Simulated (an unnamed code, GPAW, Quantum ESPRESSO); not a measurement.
## Angle-resolved view of the (001) face of LiPb (6-atom slab)

Wanted: the bands by layer, the work function or ionisation potential, and valence spectra of the (001) face of LiPb (6-atom slab).

Method: DFT, PBEsol, plane-wave PAW, default files, scalar-relativistic, in the first sound run; inputs show where later runs differ, in the unnamed code, Quantum ESPRESSO 7.5 and GPAW 26.7.0.

**1. Starting point**

The cell holds 6 atoms: 3 Pb and 3 Li. Its edges and angles: a = 3.542 Å, b = 3.542 Å, c = 24.855 Å, α = 90.0°, β = 90.0°, γ = 90.0°. It derives from LiPb. How the cell was made: stoichiometric; faces unlike. Regions: L1, 1 atom (1 Pb); L2, 1 atom (1 Li); L3, 1 atom (1 Pb); mid, 1 atom (1 Li); rest, 2 atoms (1 Pb and 1 Li). Vacuum lies along c.

Structure file:

```cif
data_structure
_symmetry_space_group_name_H-M 'P 1'
_symmetry_Int_Tables_number 1
_cell_length_a 3.5418
_cell_length_b 3.5418
_cell_length_c 24.8546
_cell_angle_alpha 90.000
_cell_angle_beta 90.000
_cell_angle_gamma 90.000
_cell_volume 311.79
loop_
_atom_site_label
_atom_site_type_symbol
_atom_site_fract_x
_atom_site_fract_y
_atom_site_fract_z
_atom_site_occupancy
Pb1 Pb 0.00000 0.00000 0.67813 1
Li2 Li 0.50000 0.50000 0.60688 1
Pb3 Pb 0.00000 0.00000 0.53563 1
Li4 Li 0.50000 0.50000 0.46437 1
Pb5 Pb 0.00000 0.00000 0.39312 1
Li6 Li 0.50000 0.50000 0.32187 1
```

**2. Relaxation**

Levels and vacuum steps follow bond lengths, so the atoms are relaxed first. 2 atoms are held to stand for the bulk. A dipole correction cancels the field between unlike faces.

input.yaml

```yaml
crystal:
  lattice:
    - [3.5418427564, 0.0, 0.0]
    - [0.0, 3.5418427564, 0.0]
    - [0.0, 0.0, 24.854606891]
  atoms:
    - { symbol: Pb, position: [1.0, 1.0, 0.678128082] }
    - { symbol: Li, position: [0.5, 0.5, 0.606876849] }
    - { symbol: Pb, position: [1.0, 1.0, 0.535625616] }
    - { symbol: Li, position: [0.5, 0.5, 0.464374384] }
    - { symbol: Pb, position: [1.0, 1.0, 0.393123151] }
    - { symbol: Li, position: [0.5, 0.5, 0.321871918] }
kpoints:
  mp_grid: { grid: [8, 8, 1] }
scf:
  occupations: { method: fermi_dirac, width: 0.05 }
  n_extra_bands: 8
hamiltonian:
  xc: pbesol
  pseudopotentials: { kind: paw }
output:
  forces: true
  write_potential: true
  volumetric_format: []
efield:
  axis: 3
  dipole_correction: true
relax:
  f_tol: 0.03
  max_steps: 45
  constraints: [{ sites: [4, 5] }]
```

Launch:

```sh
> dft run input.yaml --threads 4 --pin off --max-ram 12288MiB --backend cpu --events-out ev --progress --plain --runs-dir out
```

Numbers of over 12 decimals in the logs are rounded to 6 here.

The program printed:

```text
scf.n_extra_bands = 8 over 26 filled bands (N_el = 51.0): the run solves 34 bands
Engine: dft, aarch64-unknown-linux-gnu
Pseudopotentials: kind: paw
Pseudopotential: Pb, paw, valence charge 14, recommended cutoff 420 eV (normal), Pb.paw
Pseudopotential: Li, paw, valence charge 3, recommended cutoff 420 eV (normal), Li.paw
Functional definition: PBEsol
  exchange = pbesol_x
  correlation = pbesol_c
Crystal: 6 atoms, lattice volume = 311.792 Å³
Basis set: ecut = 420 eV, 6095 PW (Γ), exchange–correlation on 48×48×360 points (8 copies of the dense FFT grid, shifted against one another)
Bands: 34, of which v1, the nominal top of the filled ones, is band 26 counted from 1 (25 counted from 0)
Symmetry: 8 space group operations
Space group: P4mm (ITA 99), of the structure as read, at distance tolerance 6.8e-5 Å
k-points: 15 of 64
Non-local potential: Pb, projectors of the file, l = 0: 2, l = 1: 2, l = 2: 2, l = 3: 2
Non-local potential: Li, projectors of the file, l = 0: 3, l = 1: 2, l = 2: 1
PAW form: soft (Blöchl's): semilocal exchange-correlation on the pseudo side does not see the compensation charge
PAW frozen core: Pb, regenerated for the run's functional, and the local potential with it (the file was generated under x = pbe(κ = 0.804, μ = 0.219515), c = pbe(β = 0.066725))
PAW one-centre angular grid: Pb, 590 points (default); XC on 64 Gauss nodes
PAW one-centre angular grid: Li, 110 points (default); XC on 64 Gauss nodes
Initial density: superposition of atomic densities (neutral atoms: chi_scale 0, normalization atom), corrected by the library's trained network
Initial wavefunctions: pseudopotential atomic-orbital guess
Functional: x = pbesol(κ = 0.804, μ = 0.123457), c = pbesol(β = 0.046)
SCF iter   1: F=—  HF=-35874.564370 eV  |F-HF|=—  |Δ(HF+E_count)|=         —  Δρ=3.18e-3  dr2=1.13e0  ethr=1.77e-3  p=-0.096 e·Å  D=-5.55e-2 V/Å  ΔV_dip=1.38 eV  dr2_dipole=3.45e-1  V_vac-E_F(+/−)=4.22/2.84 eV  ⟨swp⟩=11.3  Hψ=3040  notcnv=0  defer=2
efield: sawtooth ramp at fractional position 0.9500 (placed from the atoms, in the widest stretch of the axis that holds none; the zero of the levels goes with the place), width 0.1000; the density the first Hamiltonian is built on has a dipole p = -0.096 e·Å; the dipole correction subtracts the counter field D = -5.55e-2 V/Å, which shifts the + side's vacuum level by +1.38 eV against the − side's; the planar-averaged density in the ramp window peaks in size at 1.3e-5 e/Å³
preconditioner: auto → LDOS  [metal: Δε(μ)=0.071 eV  Ē_g=15.378 eV  σ=0.050 eV  W_gap=0.33  n_scr=42 (ndim 8)  ℏωp=14.1 eV  f_vac=0.503  D(μ)=2.99/eV (n_scr^D=10)  β→1.0]
SCF iter   2: F=—  HF=-35874.514961 eV  |F-HF|=—  |Δ(HF+E_count)|=   4.94e-2  Δρ=1.37e-3  dr2=1.04e-1  ethr=1.77e-3  p=-0.095 e·Å  D=-5.53e-2 V/Å  ΔV_dip=1.38 eV  dr2_dipole=2.52e-2  V_vac-E_F(+/−)=3.95/2.57 eV  ⟨swp⟩=2.2  Hψ=701  notcnv=0  defer=25
SCF iter   3: F=—  HF=-35874.510354 eV  |F-HF|=—  |Δ(HF+E_count)|=   4.61e-3  Δρ=2.87e-4  dr2=3.23e-3  ethr=2.04e-4  p=-0.097 e·Å  D=-5.63e-2 V/Å  ΔV_dip=1.40 eV  dr2_dipole=1.01e-3  V_vac-E_F(+/−)=3.99/2.59 eV  ⟨swp⟩=2.1  Hψ=568  notcnv=0  defer=30
SCF iter   4: F=—  HF=-35874.510233 eV  |F-HF|=—  |Δ(HF+E_count)|=   1.21e-4  Δρ=1.02e-4  dr2=1.11e-4  ethr=6.33e-6  p=-0.097 e·Å  D=-5.63e-2 V/Å  ΔV_dip=1.40 eV  dr2_dipole=9.20e-7  V_vac-E_F(+/−)=3.97/2.57 eV  ⟨swp⟩=1.9  Hψ=625  notcnv=0  defer=30
iter 5 did not close the SCF: its close was put off for the readings that it lacked (scf_convergence_deferred on its scf_iter line)
SCF iter   5: F=-35874.510213 eV  HF=-35874.510224 eV  |F-HF|=1.19e-5  |Δ(HF+E_count)|=   8.93e-6  Δρ=4.22e-5  dr2=1.52e-5  ethr=2.17e-7  p=-0.097 e·Å  D=-5.62e-2 V/Å  ΔV_dip=1.40 eV  dr2_dipole=2.83e-8  V_vac-E_F(+/−)=3.97/2.57 eV  ⟨swp⟩=2.8  Hψ=898  notcnv=0  defer=30
SCF iter   6: F=-35874.510220 eV  HF=-35874.510223 eV  |F-HF|=2.65e-6  |Δ(HF+E_count)|=   1.39e-6  Δρ=1.58e-5  dr2=2.46e-6  ethr=2.98e-8  p=-0.097 e·Å  D=-5.61e-2 V/Å  ΔV_dip=1.39 eV  dr2_dipole=7.52e-7  V_vac-E_F(+/−)=3.97/2.57 eV  ⟨swp⟩=9.7  Hψ=3953  notcnv=0
SCF 1 converged in 6 iterations: F = -35874.510220 eV  dr2 = 2.46e-6
  greatest PAW one-centre occupation: 1.000 electrons in one spin orbital (limit 2), on the Li atom at site 1 (counted from 0), in its partial waves of l = 0
relax step   1: F+E_penalty+E_count = -35874.51022041 eV  Δ(F+E_penalty+E_count) = +0.000e0 eV  max|allowed force component| = 2.705e-1 eV/Å  Δτ_max = 0.0000 Å  (6 SCF iters, dr2 threshold 2.25e-5 eV, accepted)
Initial density: handed on by an earlier stage of this run
Initial wavefunctions: those handed on with the density
iter 1 solved again at ethr=1.80e-4 eV; its pass at ethr=3.10e-3 eV (dr2=9.17e-2 eV) is discarded
SCF iter   1: F=—  HF=-35874.553064 eV  |F-HF|=—  |Δ(HF+E_count)|=         —  Δρ=2.31e-3  dr2=9.90e-2  ethr=1.80e-4  p=-0.097 e·Å  D=-5.61e-2 V/Å  ΔV_dip=1.39 eV  dr2_dipole=9.82e-6  V_vac-E_F(+/−)=4.01/2.62 eV  ⟨swp⟩=1.5  Hψ=2271  notcnv=0  defer=24
efield: sawtooth ramp at fractional position 0.9500 (handed on by an earlier solve), width 0.1000; the density the first Hamiltonian is built on has a dipole p = -0.097 e·Å; the dipole correction subtracts the counter field D = -5.61e-2 V/Å, which shifts the + side's vacuum level by +1.39 eV against the − side's; the planar-averaged density in the ramp window peaks in size at 4.2e-6 e/Å³
preconditioner: auto → LDOS  [metal: Δε(μ)=0.169 eV  Ē_g=15.426 eV  σ=0.050 eV  W_gap=0.48  n_scr=42 (ndim 8)  ℏωp=14.1 eV  f_vac=0.513  D(μ)=2.89/eV (n_scr^D=10)  β→1.0]
SCF iter   2: F=—  HF=-35874.541734 eV  |F-HF|=—  |Δ(HF+E_count)|=   1.13e-2  Δρ=8.38e-4  dr2=8.11e-3  ethr=1.80e-4  p=-0.099 e·Å  D=-5.72e-2 V/Å  ΔV_dip=1.42 eV  dr2_dipole=1.34e-3  V_vac-E_F(+/−)=3.93/2.51 eV  ⟨swp⟩=2.6  Hψ=645  notcnv=0  defer=24
SCF iter   3: F=—  HF=-35874.541043 eV  |F-HF|=—  |Δ(HF+E_count)|=   6.92e-4  Δρ=3.87e-4  dr2=1.68e-3  ethr=1.59e-5  p=-0.101 e·Å  D=-5.84e-2 V/Å  ΔV_dip=1.45 eV  dr2_dipole=1.04e-4  V_vac-E_F(+/−)=3.96/2.51 eV  ⟨swp⟩=2.0  Hψ=856  notcnv=0  defer=24
SCF iter   4: F=—  HF=-35874.540802 eV  |F-HF|=—  |Δ(HF+E_count)|=   2.40e-4  Δρ=1.13e-4  dr2=9.72e-5  ethr=3.29e-6  p=-0.101 e·Å  D=-5.86e-2 V/Å  ΔV_dip=1.46 eV  dr2_dipole=4.52e-7  V_vac-E_F(+/−)=3.96/2.50 eV  ⟨swp⟩=2.0  Hψ=866  notcnv=0  defer=28
SCF iter   5: F=—  HF=-35874.540790 eV  |F-HF|=—  |Δ(HF+E_count)|=   1.24e-5  Δρ=2.39e-5  dr2=5.44e-6  ethr=1.91e-7  p=-0.101 e·Å  D=-5.87e-2 V/Å  ΔV_dip=1.46 eV  dr2_dipole=5.57e-7  V_vac-E_F(+/−)=3.96/2.50 eV  ⟨swp⟩=2.0  Hψ=832  notcnv=0  defer=28
[...]
preconditioner: auto → LDOS  [metal: Δε(μ)=0.022 eV  Ē_g=15.384 eV  σ=0.050 eV  W_gap=0.11  n_scr=42 (ndim 8)  ℏωp=14.1 eV  f_vac=0.515  D(μ)=3.06/eV (n_scr^D=10)  β→1.0]
SCF iter   2: F=—  HF=-35874.545977 eV  |F-HF|=—  |Δ(HF+E_count)|=   1.43e-3  Δρ=1.97e-4  dr2=4.20e-4  ethr=4.26e-5  p=-0.101 e·Å  D=-5.83e-2 V/Å  ΔV_dip=1.45 eV  dr2_dipole=6.43e-5  V_vac-E_F(+/−)=3.94/2.49 eV  ⟨swp⟩=1.5  Hψ=648  notcnv=0  defer=28
SCF iter   3: F=—  HF=-35874.545984 eV  |F-HF|=—  |Δ(HF+E_count)|=   6.85e-6  Δρ=1.14e-4  dr2=6.36e-5  ethr=8.24e-7  p=-0.100 e·Å  D=-5.81e-2 V/Å  ΔV_dip=1.44 eV  dr2_dipole=1.32e-7  V_vac-E_F(+/−)=3.95/2.50 eV  ⟨swp⟩=2.0  Hψ=874  notcnv=0  defer=28
SCF iter   4: F=—  HF=-35874.545971 eV  |F-HF|=—  |Δ(HF+E_count)|=   1.25e-5  Δρ=3.43e-5  dr2=9.40e-6  ethr=1.25e-7  p=-0.100 e·Å  D=-5.81e-2 V/Å  ΔV_dip=1.45 eV  dr2_dipole=3.01e-6  V_vac-E_F(+/−)=3.95/2.51 eV  ⟨swp⟩=2.0  Hψ=872  notcnv=0  defer=28
SCF iter   5: F=-35874.545971 eV  HF=-35874.545971 eV  |F-HF|=6.09e-8  |Δ(HF+E_count)|=   8.27e-7  Δρ=6.79e-6  dr2=2.68e-7  ethr=3.31e-9  p=-0.100 e·Å  D=-5.81e-2 V/Å  ΔV_dip=1.44 eV  dr2_dipole=2.91e-9  V_vac-E_F(+/−)=3.95/2.51 eV  ⟨swp⟩=11.0  Hψ=4003  notcnv=0
SCF 3 converged in 5 iterations: F = -35874.545971 eV  dr2 = 2.68e-7
  Residual-converged pass: ⟨swp⟩=1.0  Hψ=570  notcnv=0  max |occ|·‖R‖ = 7.0e-9 eV (tolerance 1.0e-8 eV)  dr2=2.68e-7  dr2_onsite=5.70e-9  max |Δocc| = 2.8e-11
relax step   3: F+E_penalty+E_count = -35874.54597072 eV  Δ(F+E_penalty+E_count) = -5.181e-3 eV  max|allowed force component| = 1.842e-2 eV/Å  Δτ_max = 0.0763 Å  (5 SCF iters, dr2 threshold 1.69e-6 eV, accepted)
[...]
relax step   4: F+E_penalty+E_count = -35874.54597076 eV  Δ(F+E_penalty+E_count) = -4.671e-8 eV  max|allowed force component| = 1.846e-2 eV/Å  Δτ_max = 0.0000 Å  (2 SCF iters, accepted)
SCF iter   1: F=—  HF=-35874.546879 eV  |F-HF|=—  |Δ(HF+E_count)|=         —  Δρ=5.71e-4  dr2=7.78e-3  ethr=2.04e-4  p=-0.100 e·Å  D=-5.81e-2 V/Å  ΔV_dip=1.44 eV  dr2_dipole=2.14e-3  V_vac-E_F(+/−)=3.95/2.51 eV  ⟨swp⟩=4.7  Hψ=1222  notcnv=0  defer=28
efield: sawtooth ramp at fractional position 0.9500 (handed on by an earlier solve), width 0.1000; the density the first Hamiltonian is built on has a dipole p = -0.100 e·Å; the dipole correction subtracts the counter field D = -5.81e-2 V/Å, which shifts the + side's vacuum level by +1.44 eV against the − side's; the planar-averaged density in the ramp window peaks in size at 2.2e-6 e/Å³
preconditioner: auto → LDOS  [metal: Δε(μ)=0.015 eV  Ē_g=15.397 eV  σ=0.050 eV  W_gap=0.07  n_scr=42 (ndim 8)  ℏωp=14.1 eV  f_vac=0.516  D(μ)=2.88/eV (n_scr^D=10)  β→1.0]
SCF iter   2: F=—  HF=-35874.546392 eV  |F-HF|=—  |Δ(HF+E_count)|=   4.87e-4  Δρ=1.76e-4  dr2=2.61e-4  ethr=1.53e-5  p=-0.100 e·Å  D=-5.78e-2 V/Å  ΔV_dip=1.44 eV  dr2_dipole=1.05e-5  V_vac-E_F(+/−)=3.95/2.51 eV  ⟨swp⟩=1.7  Hψ=678  notcnv=0  defer=28
SCF iter   3: F=—  HF=-35874.546366 eV  |F-HF|=—  |Δ(HF+E_count)|=   2.64e-5  Δρ=9.25e-5  dr2=3.68e-5  ethr=5.11e-7  p=-0.100 e·Å  D=-5.79e-2 V/Å  ΔV_dip=1.44 eV  dr2_dipole=8.38e-8  V_vac-E_F(+/−)=3.95/2.51 eV  ⟨swp⟩=2.0  Hψ=873  notcnv=0  defer=28
SCF iter   4: F=—  HF=-35874.546381 eV  |F-HF|=—  |Δ(HF+E_count)|=   1.53e-5  Δρ=1.34e-5  dr2=4.76e-6  ethr=7.21e-8  p=-0.100 e·Å  D=-5.80e-2 V/Å  ΔV_dip=1.44 eV  dr2_dipole=1.19e-6  V_vac-E_F(+/−)=3.96/2.51 eV  ⟨swp⟩=2.0  Hψ=809  notcnv=0  defer=28
SCF iter   5: F=—  HF=-35874.546381 eV  |F-HF|=—  |Δ(HF+E_count)|=   1.55e-7  Δρ=4.41e-6  dr2=1.18e-7  ethr=9.34e-9  p=-0.100 e·Å  D=-5.80e-2 V/Å  ΔV_dip=1.44 eV  dr2_dipole=4.17e-9  V_vac-E_F(+/−)=3.96/2.52 eV  ⟨swp⟩=1.3  Hψ=494  notcnv=0  defer=28
SCF iter   6: F=-35874.546381 eV  HF=-35874.546381 eV  |F-HF|=1.13e-8  |Δ(HF+E_count)|=   4.55e-8  Δρ=1.60e-6  dr2=1.95e-8  ethr=1.96e-10  p=-0.100 e·Å  D=-5.80e-2 V/Å  ΔV_dip=1.44 eV  dr2_dipole=3.86e-9  V_vac-E_F(+/−)=3.96/2.52 eV  ⟨swp⟩=10.1  Hψ=3405  notcnv=0
SCF 5 converged in 6 iterations: F = -35874.546381 eV  dr2 = 1.95e-8
relax step   5: F+E_penalty+E_count = -35874.54638138 eV  Δ(F+E_penalty+E_count) = -4.106e-4 eV  max|allowed force component| = 6.420e-3 eV/Å  Δτ_max = 0.0407 Å  (6 SCF iters, accepted)
NSCF: frozen V_eff on 15 k-points
the band table was solved once a step of the walk had ended and its energy, with any forces and stress, was formed, with the checks that follow a solve (3109 applications of the Hamiltonian). They found nothing against the state; the energy, forces and stress were not computed again (output.eigenvalues in the input reference)
WARN: The output density's exchange-correlation potential varies sharply where the density is thin. Do not read a vacuum level from v_tot or v_xc, or from such a field of the output density. On a cell that repeats whose density bears no net charge and no dipole along the vacuum's axis use v_es (v_loc + v_h of the components); under efield.dipole_correction with no amplitude use v_es + v_field, which holds any externa [...]
SCF converged after 6 iterations
Free energy (F): -35874.546381 eV
Harris-Foulkes:  -35874.546381 eV  (|F-HF|=1.13e-8)
Internal energy: -35874.521497 eV  (E = F + TS)
E sigma→0 (E₀):  -35874.533939 eV
Entropy (-TS):   -0.024884 eV (-4.147 meV/atom)
Fermi energy:    1.633912 eV
Dipole field:    D = -0.058041 V/Å  (p = -0.100009 e·Å, saw-weighted, corrected)
Work function:   Φ+ = 3.9573 eV   Φ− = 2.5146 eV
Levels:          The Fermi level and band energies are counted from a zero that moves with the ramp; work functions are not
--- Per-component energies (eV) ---
  E_band       = -757.840922
  E_kinetic    = 934.677171
  E_local      = -31370.012406  (includes V_loc(G=0)·N_el)
  E_nonlocal   = 955.032085
  E_hartree    = 15103.322552
  E_xc         = -686.741548
  E_vxc        = -437.104213  (∫ρ·V_xc dr)
  E_paw        = -30829.912091  (= ΣΔE_a)
  E_vpaw       = -1048.499952  (= ΣTr[D̂ρ^β])
  E_aug_tail   = 0.000185  (compensation charges beyond the density's cutoff)
  E_efield     = 0.002902  (sawtooth field / dipole correction)
  E_vefield    = 1.420086  (∫n·V_field dr)
  E_ewald      = 10018.923303
  E_core_change = 0.186350  (= ΣΔE_core)
  E_smearing   = -0.024884  (= −TS)
  E_closure    = 0.000000  (closes the sum)
  Σ components = -35874.546381   (vs F -35874.546381, Δ=0.00e0)
--- Forces (eV/Å), atoms counted from 1 ---
  atom   1  Pb    -0.00000000     0.00000000     0.00571937
  atom   2  Li     0.00000000     0.00000000    -0.00589143
  atom   3  Pb    -0.00000000     0.00000000     0.00434722
  atom   4  Li     0.00000000     0.00000000    -0.00642004
  atom   5  Pb     0.00000000     0.00000000    -0.30995153
  atom   6  Li    -0.00000000     0.00000000     0.31221840
  max |Σ_I F_I| component: 2.20e-5 eV/Å
--- Band table (eV; the first three rows and the last of 15) ---
  k-point 0: bands = [... 22 lower, -0.0761, 1.7383, 3.0830, 4.0415, 4.0415, 4.3974, 4.9435, 4.9435, ... 4 higher]
  k-point 1: bands = [... 22 lower, 0.0812, 1.9106, 2.5282, 3.2282, 3.3222, 4.1674, 4.2540, 4.5841, ... 4 higher]
  k-point 2: bands = [... 22 lower, 0.2779, 0.5546, 0.9915, 1.7458, 2.4295, 3.8007, 4.8628, 5.1300, ... 4 higher]
  k-point 14: bands = [... 22 lower, -0.9663, -0.1147, -0.1147, 0.9450, 0.9450, 1.7369, 3.7887, 3.9406, ... 4 higher]
--- Relaxed structure (5 steps of the walk, 5 accepted, 0 SCFs on fresh bases) ---
  F+E_penalty+E_count = -35874.54638138 eV   max|allowed force component| = 6.420e-3 eV/Å
  atoms:
    - { symbol: Pb, position: [1.0, 1.0, 0.667338] }
    - { symbol: Li, position: [0.5, 0.5, 0.598824] }
    - { symbol: Pb, position: [1.0, 1.0, 0.534314] }
    - { symbol: Li, position: [0.5, 0.5, 0.463818] }
    - { symbol: Pb, position: [1.0, 1.0, 0.393123151] }
    - { symbol: Li, position: [0.5, 0.5, 0.321871918] }
```

The job ended after 14 s (4 threads of Arm Neoverse V1, shared host; peak memory 0.64 GiB; 55 s of CPU time).

The steps of the relaxation:

| step | energy less that of the first step (eV) | largest force component (eV/Å) |
| --- | --- | --- |
| 1 | 0.0000 | 0.2705 |
| 2 | -0.0306 | 0.1642 |
| 3 | -0.0358 | 0.0184 |
| 4 | -0.0358 | 0.0185 |
| 5 | -0.0362 | 0.0064 |

The run keeps the 8 symmetry operations that it works with, so distortions that break them were not tested.

The atoms that moved most (Å):

| atom | dx | dy | dz | length |
| --- | --- | --- | --- | --- |
| Pb1 | 0.000 | 0.000 | -0.268 | 0.268 |
| Li2 | 0.000 | 0.000 | -0.200 | 0.200 |
| Pb3 | 0.000 | 0.000 | -0.033 | 0.033 |
| Li4 | 0.000 | 0.000 | -0.014 | 0.014 |

Final coordinates:

```xyz
6
Lattice="3.5418 0.0000 0.0000 0.0000 3.5418 0.0000 0.0000 0.0000 24.8546" Properties=species:S:1:pos:R:3
Pb    3.5418    3.5418   16.5864
Li    1.7709    1.7709   14.8835
Pb    3.5418    3.5418   13.2802
Li    1.7709    1.7709   11.5280
Pb    3.5418    3.5418    9.7709
Li    1.7709    1.7709    8.0000
```

Numbers from this step:

```
free energy               : -35874.5464 eV
energy at zero smearing   : -35874.5339 eV
smearing term TS          : 0.02488 eV
Fermi energy              : 1.634 eV
symmetry operations       : 8
work function, upper face : 3.956 eV
work function, lower face : 2.515 eV
```

The relaxation ends 6.0 meV an atom lower, with a largest force component of 0.0064 eV/Å on the free atoms.

(Part 1 of 8 ends here.)

[Logs are printed without paths, hosts, clocks, repeated set-up lines and the standing remarks that a program may print on its own settings, such as how far it seeks lower states.]

[Hosts, paths, dates, database ids (printed as entryN), source tags and the programs' standing remarks are cut or masked in the printed files.]

[Maps of the electrostatic potential energy from the unnamed code leave out the sawtooth potential of an applied field or a dipole correction, so their vacuum need not be flat; work functions include it.]
